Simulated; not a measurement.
**VS2: which magnetic order is lowest**

A self-consistent run ends on one state, which hangs on the start. Several orders of VS2 are therefore started and their energies compared.

Main program and level: unnamed code; PBE with U = 3.2 eV on V d; plane-wave spin-polarised DFT, collinear, default PAW files, self-consistent single point.

**1. Starting point**

The structure is trigonal, space group P-3m1 (No. 164). The conventional cell has a = 3.270 Å, b = 3.270 Å, c = 5.933 Å, α = 90.00°, β = 90.00°, γ = 120.00°. V has 6 S at 2.36 Å nearest. Nearest to S lie 3 V at 2.36 Å. Farther neighbours and most contacts between anions are not listed.

**2. Run 1 (ferro +)**

The density is converged from the given moments; the state reached depends on that start.

All moments start parallel, the simplest order.

Contents of input.yaml:

```yaml
crystal:
  lattice:
    - [3.2696652275, 0.0, 0.0]
    - [-1.6348326138, 2.8316131489, 0.0]
    - [0.0, 0.0, 5.93307177]
  atoms:
    - { symbol: V, position: [0.0, 0.0, 0.0], spin: 2.0 }
    - { symbol: S, position: [0.66666667, 0.33333333, 0.76062333] }
    - { symbol: S, position: [0.33333333, 0.66666667, 0.23937667] }
magnetization:
  spin_polarized: true
kpoints:
  mp_grid: { grid: [12, 12, 6] }
hamiltonian:
  xc: pbe
  hubbard: { sites: [{ species: V, l: d, u_eff: 3.2 }] }
scf:
  occupations: { method: fermi_dirac, width: 0.1 }
checkpoint:
  write: ground.run
  compress: false
  write_wavefunctions: false
  write_every: 100000
```

Run with:

```
$ dft run input.yaml --threads 2 --pin off --max-ram 5120MiB --backend cpu --events-out ev --progress --plain --runs-dir out
```

Numbers of over 12 decimals in the logs are rounded to 6 here.

The program printed:

```text
V: projections on atomic orbitals take those of the free atom [Ne] 3s2 3p6 3d3 4s2, of charge +0.00 (hamiltonian.pseudopotentials.projection_atoms); the dataset's partial waves leave at most 5.8e-7 of an orbital's norm unspanned inside its sphere
S: projections on atomic orbitals take those of the free atom [Ne] 3s2 3p4, of charge +0.00 (hamiltonian.pseudopotentials.projection_atoms); the dataset's partial waves leave at most 1.6e-7 of an orbital's norm unspanned inside its sphere
Engine: dft, aarch64-unknown-linux-gnu
Pseudopotentials: kind: paw
Pseudopotential: V, paw, valence charge 13, recommended cutoff 420 eV (normal), V.paw
Pseudopotential: S, paw, valence charge 6, recommended cutoff 420 eV (normal), S.paw
Functional definition: PBE
  parameter kappa = 0.804
  parameter beta = 0.066725
  exchange = pbe_x(kappa = kappa, mu = beta*pi^2/3)
  correlation = pbe_c(beta = beta)
Crystal: 3 atoms, lattice volume = 54.931 Å³
Basis set: ecut = 420 eV, 1087 PW (Γ)
Bands: 18, of which v1, the nominal top of the filled ones, is band 13 counted from 1 (12 counted from 0)
Symmetry: 12 space group operations
Space group: P-3m1 (ITA 164), of the structure as read, at distance tolerance 3.8e-5 Å
Magnetic group: BNS 164.85 (UNI 1315), of the structure as read, at distance tolerance 3.8e-5 Å
k-points: 100 of 864
Non-local potential: V, projectors of the file, l = 0: 3, l = 1: 2, l = 2: 3, l = 3: 1
Non-local potential: S, projectors of the file, l = 0: 2, l = 1: 2, l = 2: 2
PAW form: soft (Blöchl's): semilocal exchange-correlation on the pseudo side does not see the compensation charge
PAW one-centre angular grid: V, 590 points (default); XC on 64 Gauss nodes
PAW one-centre angular grid: S, 110 points (default); XC on 64 Gauss nodes
Initial density: superposition of atomic densities (chi_scale 0.1, normalization cell, long waves kept (reshape's long-wave potential 0.05 eV rms))
Starting moments: Σ|m| = 2 μB on 1 of 3 sites
Initial wavefunctions: pseudopotential atomic-orbital guess
Functional: x = pbe(κ = 0.804, μ = 0.219515), c = pbe(β = 0.066725)
SCF iter   1: F=—  HF=-4715.957917 eV  |F-HF|=—  |Δ(HF+E_count)|=         —  Δρ=3.31e-2 (↑3.31e-2 ↓3.00e-2)  dr2=2.28e0  dr2_m=3.02e-1  M=1.131 μB ∫|m|=2.124 μB  β_m=0.30  ethr=3.10e-3  ⟨swp⟩=5.1  Hψ=17790  notcnv=0
preconditioner: auto → Kerker (q_TF=auto, 2.393 Å⁻¹)  [metal: Δε(μ)=0.007 eV  Ē_g=8.474 eV  σ=0.100 eV  W_gap=0.02  n_scr=10 (ndim 8)  ℏωp=20.7 eV  f_vac=0.002  D(μ)=1.46/eV (n_scr^D=4)]
spin=Collinear: Kerker preconditioning applied to the charge; magnetization (m = ρ↑ − ρ↓) channel mixes plain (no charge-response kernel on spin).
SCF iter   2: F=—  HF=-4715.939347 eV  |F-HF|=—  |Δ(HF+E_count)|=   1.86e-2  Δρ=2.35e-2 (↑2.15e-2 ↓2.35e-2)  dr2=1.72e0  dr2_m=1.43e-1  M=1.138 μB ∫|m|=2.187 μB  β_m=0.30  ethr=3.10e-3  ⟨swp⟩=2.0  Hψ=5843  notcnv=0  defer=2
SCF iter   3: F=—  HF=-4715.704456 eV  |F-HF|=—  |Δ(HF+E_count)|=   2.35e-1  Δρ=2.22e-2 (↑2.22e-2 ↓1.33e-2)  dr2=2.44e-1  dr2_m=1.27e-1  M=1.060 μB ∫|m|=2.087 μB  β_m=0.30  ethr=3.10e-3  ⟨swp⟩=2.8  Hψ=6110  notcnv=0  defer=2
SCF iter   4: F=—  HF=-4715.719997 eV  |F-HF|=—  |Δ(HF+E_count)|=   1.55e-2  Δρ=1.24e-2 (↑1.24e-2 ↓1.08e-2)  dr2=7.51e-2  dr2_m=5.48e-2  M=1.076 μB ∫|m|=2.134 μB  β_m=0.30  ethr=9.78e-4  ⟨swp⟩=2.2  Hψ=6149  notcnv=0  defer=36
SCF iter   5: F=—  HF=-4715.765675 eV  |F-HF|=—  |Δ(HF+E_count)|=   4.57e-2  Δρ=1.03e-2 (↑8.48e-3 ↓1.03e-2)  dr2=2.34e-1  dr2_m=1.65e-2  M=1.119 μB ∫|m|=2.232 μB  β_m=1.00  ethr=3.00e-4  ⟨swp⟩=2.4  Hψ=6448  notcnv=0  defer=36
SCF iter   6: F=—  HF=-4715.780849 eV  |F-HF|=—  |Δ(HF+E_count)|=   1.52e-2  Δρ=2.73e-3 (↑2.36e-3 ↓2.73e-3)  dr2=7.00e-3  dr2_m=2.08e-3  M=1.073 μB ∫|m|=2.230 μB  β_m=0.30  ethr=3.00e-4  ⟨swp⟩=2.6  Hψ=6822  notcnv=0  defer=21
SCF iter   7: F=—  HF=-4715.788672 eV  |F-HF|=—  |Δ(HF+E_count)|=   7.82e-3  Δρ=2.29e-3 (↑2.29e-3 ↓2.19e-3)  dr2=2.00e-3  dr2_m=2.05e-3  M=1.069 μB ∫|m|=2.213 μB  β_m=0.30  ethr=2.80e-5  ⟨swp⟩=1.0  Hψ=4037  notcnv=0  defer=20
SCF iter   8: F=—  HF=-4715.794870 eV  |F-HF|=—  |Δ(HF+E_count)|=   6.20e-3  Δρ=2.28e-3 (↑2.28e-3 ↓1.76e-3)  dr2=6.57e-4  dr2_m=1.99e-3  M=1.065 μB ∫|m|=2.195 μB  β_m=0.30  ethr=8.01e-6  ⟨swp⟩=2.1  Hψ=5268  notcnv=0  defer=20
SCF iter   9: F=—  HF=-4715.797867 eV  |F-HF|=—  |Δ(HF+E_count)|=   3.00e-3  Δρ=1.65e-3 (↑1.59e-3 ↓1.65e-3)  dr2=5.87e-5  dr2_m=1.29e-3  M=1.067 μB ∫|m|=2.189 μB  β_m=0.30  ethr=2.63e-6  ⟨swp⟩=1.7  Hψ=4357  notcnv=0  defer=20
SCF iter  10: F=—  HF=-4715.800028 eV  |F-HF|=—  |Δ(HF+E_count)|=   2.16e-3  Δρ=1.48e-3 (↑1.28e-3 ↓1.48e-3)  dr2=1.07e-4  dr2_m=9.50e-4  M=1.068 μB ∫|m|=2.182 μB  β_m=0.30  ethr=2.35e-7  ⟨swp⟩=2.0  Hψ=6054  notcnv=0  defer=20
[...]
spin-set hold released at iteration 15 (site moments contracting): the magnetisation degrees of freedom join the quasi-Newton model from the next iteration; the mixer history was flushed
[...]
SCF 1 converged in 25 iterations: F = -4715.804929 eV  dr2 = 1.61e-8
  greatest PAW one-centre occupation: 1.000 electrons in one spin orbital (limit 2), on the V atom at site 0 (counted from 0), in its partial waves of l = 0
Following the negative reading down, search 1: the free energy F (with its fill's electron-count term) along its direction. At the converged state itself: F - F(close) = +7.667e-10 eV
  point 1 (+, 4.0e-4 eV away): F - F(close) = -1.668e-4 eV
  point 2 (+, 1.6e-3 eV away): F - F(close) = -7.048e-4 eV
  point 3 (+, 6.4e-3 eV away): F - F(close) = -3.006e-3 eV
  point 4 (+, 2.6e-2 eV away): F - F(close) = -1.263e-2 eV
  point 5 (+, 1.0e-1 eV away): F - F(close) = -4.107e-2 eV
  point 6 (+, 4.1e-1 eV away): F - F(close) = -7.308e-2 eV
  point 7 (+, 1.6e0 eV away): F - F(close) = -1.674e-2 eV
  point 8 (-, 2.6e-2 eV away): F - F(close) = -7.769e-3 eV
  point 9 (-, 1.0e-1 eV away): F - F(close) = -2.120e-2 eV
  point 10 (-, 4.1e-1 eV away): F - F(close) = -3.358e-2 eV
  point 11 (-, 1.6e0 eV away): F - F(close) = +4.733e-2 eV
Initial density: handed on by an earlier stage of this run
Starting moments: Σ|m| = 2 μB on 1 of 3 sites; this step starts from the density that it was given
Initial wavefunctions: those handed on with the density
[...]
preconditioner: auto → Kerker (q_TF=auto, 2.393 Å⁻¹)  [metal: Δε(μ)=0.010 eV  Ē_g=8.616 eV  σ=0.100 eV  W_gap=0.03  n_scr=10 (ndim 8)  ℏωp=20.7 eV  f_vac=0.017  D(μ)=1.47/eV (n_scr^D=4)]
spin=Collinear: Kerker preconditioning applied to the charge; magnetization (m = ρ↑ − ρ↓) channel mixes plain (no charge-response kernel on spin).
[...]
SCF 2 converged in 9 iterations: F = -4715.886851 eV  dr2 = 7.90e-8
The result is that of the SCF that stage 1 started: 0.082 eV lower in free energy than the state whose close was followed first; 25 iterations were spent on what was left
Symmetry: 4 space group operations
k-points: 242 of 864
Initial density: read from a saved state, or passed on in memory by an earlier SCF of this step, an earlier step, the calling program or the single point that the run made first
[...]
preconditioner: auto → none  [insulator: Δε(μ)=0.332 eV  Ē_g=8.624 eV  σ=0.100 eV  W_gap=0.56  n_scr=10 (ndim 8)  ℏωp=20.7 eV  f_vac=0.017  D(μ)=0.21/eV (n_scr^D=0)  ε∞_Penn≈6.7]
[...]
preconditioner: auto → Kerker (q_TF=auto, 2.393 Å⁻¹)  [metal: Δε(μ)=0.005 eV  Ē_g=8.505 eV  σ=0.100 eV  W_gap=0.01  n_scr=10 (ndim 8)  ℏωp=20.7 eV  f_vac=0.020  D(μ)=0.71/eV (n_scr^D=2)]
spin=Collinear: Kerker preconditioning applied to the charge; magnetization (m = ρ↑ − ρ↓) channel mixes plain (no charge-response kernel on spin).
[...]
SCF 3 converged in 9 iterations: F = -4715.907201 eV  dr2 = 2.83e-9
[...]
preconditioner: auto → Kerker (q_TF=auto, 2.393 Å⁻¹)  [metal: Δε(μ)=0.016 eV  Ē_g=8.628 eV  σ=0.100 eV  W_gap=0.04  n_scr=10 (ndim 8)  ℏωp=20.7 eV  f_vac=0.017  D(μ)=0.42/eV (n_scr^D=2)]
spin=Collinear: Kerker preconditioning applied to the charge; magnetization (m = ρ↑ − ρ↓) channel mixes plain (no charge-response kernel on spin).
[...]
SCF iter   6: F=—  HF=-4715.916445 eV  |F-HF|=—  |Δ(HF+E_count)|=   6.79e-8  Δρ=4.58e-6 (↑4.58e-6 ↓2.91e-6)  dr2=3.68e-8  dr2_m=1.18e-9  M=1.082 μB ∫|m|=1.850 μB  ethr=4.00e-10  ⟨swp⟩=1.0  Hψ=22864  notcnv=0
SCF iter   7: F=-4715.916445 eV  HF=-4715.916445 eV  |F-HF|=9.09e-11  |Δ(HF+E_count)|=   1.00e-8  Δρ=7.31e-7 (↑7.31e-7 ↓4.08e-7)  dr2=2.79e-10  dr2_m=7.43e-11  M=1.081 μB ∫|m|=1.850 μB  ethr=1.47e-10  ⟨swp⟩=1.0  Hψ=20158  notcnv=0
SCF iter   8: F=-4715.916445 eV  HF=-4715.916445 eV  |F-HF|=9.09e-11  |Δ(HF+E_count)|=  1.64e-11  Δρ=7.42e-7 (↑7.42e-7 ↓4.11e-7)  dr2=2.83e-10  dr2_m=7.74e-11  M=1.081 μB ∫|m|=1.850 μB  ethr=1.12e-12  ⟨swp⟩=1.0  Hψ=28755  notcnv=0
SCF 4 converged in 8 iterations: F = -4715.916445 eV  dr2 = 2.83e-10
iter 1 solved again at ethr=2.54e-7 eV; its pass at ethr=3.10e-3 eV (dr2=6.35e-5 eV) is discarded
SCF iter   1: F=—  HF=-4715.916445 eV  |F-HF|=—  |Δ(HF+E_count)|=         —  Δρ=7.03e-7 (↑7.03e-7 ↓5.00e-7)  dr2=4.76e-10  dr2_m=8.33e-11  M=1.081 μB ∫|m|=1.850 μB  β_m=0.30  ethr=2.54e-7  ⟨swp⟩=3.1  Hψ=66650  notcnv=0
eigensolver tolerance schedule: the retry pair's looser diagonalisation over-reported the residual by 133287.39 of it (diagonalisation noise at an unbounded share of the residual, at the tolerance the schedule requests for it); recorded, not acted on — ethr = c·dr2/N_el stays at c = 1.0e-1
preconditioner: auto → Kerker (q_TF=auto, 2.393 Å⁻¹)  [metal: Δε(μ)=0.009 eV  Ē_g=8.439 eV  σ=0.100 eV  W_gap=0.02  n_scr=10 (ndim 8)  ℏωp=20.7 eV  f_vac=0.017  D(μ)=0.74/eV (n_scr^D=2)]
spin=Collinear: Kerker preconditioning applied to the charge; magnetization (m = ρ↑ − ρ↓) channel mixes plain (no charge-response kernel on spin).
SCF iter   2: F=-4715.916445 eV  HF=-4715.916445 eV  |F-HF|=1.98e-10  |Δ(HF+E_count)|=   8.10e-8  Δρ=6.36e-7 (↑6.36e-7 ↓2.90e-7)  dr2=1.30e-10  dr2_m=6.36e-11  M=1.081 μB ∫|m|=1.850 μB  ethr=1.90e-12  ⟨swp⟩=6.1  Hψ=33612  notcnv=0
SCF 5 converged in 2 iterations: F = -4715.916445 eV  dr2 = 1.30e-10
Symmetry: 2 space group operations
k-points: 436 of 864
Initial wavefunctions: those read from a saved state, or passed on in memory by an earlier step or the calling program
iter 1 solved again at ethr=1.00e-12 eV; its pass at ethr=4.00e-6 eV (dr2=1.30e-10 eV) is discarded
SCF iter   1: F=—  HF=-4715.916445 eV  |F-HF|=—  |Δ(HF+E_count)|=         —  Δρ=6.36e-7 (↑6.36e-7 ↓2.90e-7)  dr2=1.30e-10  dr2_m=6.36e-11  M=1.081 μB ∫|m|=1.850 μB  ethr=1.00e-12  ⟨swp⟩=1.0  Hψ=95790  notcnv=0
spin=Collinear: Kerker preconditioning applied to the charge; magnetization (m = ρ↑ − ρ↓) channel mixes plain (no charge-response kernel on spin).
SCF iter   2: F=—  HF=-4715.916443 eV  |F-HF|=—  |Δ(HF+E_count)|=   2.16e-6  Δρ=2.61e-5 (↑2.61e-5 ↓2.10e-5)  dr2=1.36e-6  dr2_m=5.70e-8  M=1.082 μB ∫|m|=1.850 μB  ethr=4.00e-6  ⟨swp⟩=1.0  Hψ=69837  notcnv=0
SCF iter   3: F=-4715.916445 eV  HF=-4715.916445 eV  |F-HF|=4.57e-10  |Δ(HF+E_count)|=   2.14e-6  Δρ=2.75e-6 (↑2.75e-6 ↓1.59e-6)  dr2=7.08e-9  dr2_m=5.76e-10  M=1.081 μB ∫|m|=1.850 μB  ethr=4.00e-10  ⟨swp⟩=1.0  Hψ=35225  notcnv=0
an SCF along what the orbitals of the run's state read of its open shells (or to have them read: on a GPU, or by another smearing), with 10 of the crystal's symmetry operations given up (436 k-points in place of 100), reached no lower state that the run goes on to. This is no proof of a minimum
SCF converged after 2 iterations
Magnetization: 1.0815 μB (13.0407 up, 11.9593 down)
Absolute magnetization: 1.8497 μB (∫|ρ↑−ρ↓|, with the PAW one-centre terms)
Spin contamination: 0.2007 ħ² per cell (⟨S²⟩ above its minimum at these occupations)
Per-site moments (μB) at R_I (Å): [(1.245220, 0.974465), (-0.150817, 0.974465), (-0.150817, 0.974465)]
Free energy (F): -4715.916445 eV
Harris-Foulkes:  -4715.916445 eV  (|F-HF|=1.98e-10)
Internal energy: -4715.891318 eV  (E = F + TS)
E sigma→0 (E₀):  -4715.903882 eV
Entropy (-TS):   -0.025127 eV (-8.376 meV/atom)
Fermi energy:    8.050401 eV
--- Per-component energies (eV) ---
  E_band       = -246.434531
  E_kinetic    = 549.603592
  E_local      = -2092.022375  (includes V_loc(G=0)·N_el)
  E_nonlocal   = 10.983248
  E_hartree    = 916.024032
  E_xc         = -324.947400
  E_vxc        = -340.541084  (∫ρ·V_xc dr)
  E_hubbard    = 2.752674  (on-site DFT+U / exact-exchange correction)
  E_vhub       = -0.326581  (the Hubbard potential's part of the band-sum identity)
  E_paw        = -2312.708148  (= ΣΔE_a)
  E_vpaw       = -206.180077  (= ΣTr[D̂ρ^β])
  E_aug_tail   = 0.000271  (compensation charges beyond the density's cutoff)
  E_ewald      = -1465.577212
  E_smearing   = -0.025127  (= −TS)
  E_closure    = 0.000000  (closes the sum)
  Σ components = -4715.916445   (vs F -4715.916445, Δ=0.00e0)
--- Band table (eV; the first three rows and the last of 484) ---
  k-point 0 ↑: bands = [... 9 lower, 6.1471, 7.0328, 7.7718, 8.5331, 8.6258, 8.6285, 11.3038, 11.5775, ... 1 higher]
  k-point 1 ↑: bands = [... 9 lower, 6.1459, 6.9762, 7.2454, 8.6017, 8.6041, 8.8161, 11.3451, 11.6174, ... 1 higher]
  k-point 2 ↑: bands = [... 9 lower, 6.1435, 6.2071, 7.0752, 8.5544, 8.5570, 9.0578, 11.4271, 11.6971, ... 1 higher]
  k-point 241 ↓: bands = [... 9 lower, 5.4401, 6.4979, 6.8248, 8.9021, 10.8482, 11.0610, 12.1363, 12.5687, ... 1 higher]
Occupation matrices written to <dir>
```

Run time: 4.1 min. Hardware: 2 threads of Arm Neoverse V2, shared host; peak memory 2.1 GiB; 8 min of CPU time.

In the SCF lines HF is the Harris–Foulkes energy and dr2 the Hartree energy of the density residual, in eV; the loop may stop once dr2 is under the threshold and the program's other checks hold. Hψ counts applications of the Hamiltonian.

Site moment by atom:

```tsv
atom	site moment (μB)
V1	1.25
S2	-0.15
S3	-0.15
```

The run ends ferromagnetic, with moments up to 1.25 μB.

(Part 1 of 2 ends here.)

[Logs and program files are shortened in this print: banners, set-up blocks, solver, clock and traceback lines can be left out without a mark of their own.]

[Logs are printed without paths, hosts, clocks, repeated set-up lines and the standing remarks that a program may print on its own settings, such as how far it seeks lower states.]

[Hosts, paths, dates, database ids (printed as entryN), source tags and the programs' standing remarks are cut or masked in the printed files.]

[Where a cell is said to come from a database of computed structures, the database is the Materials Project.]
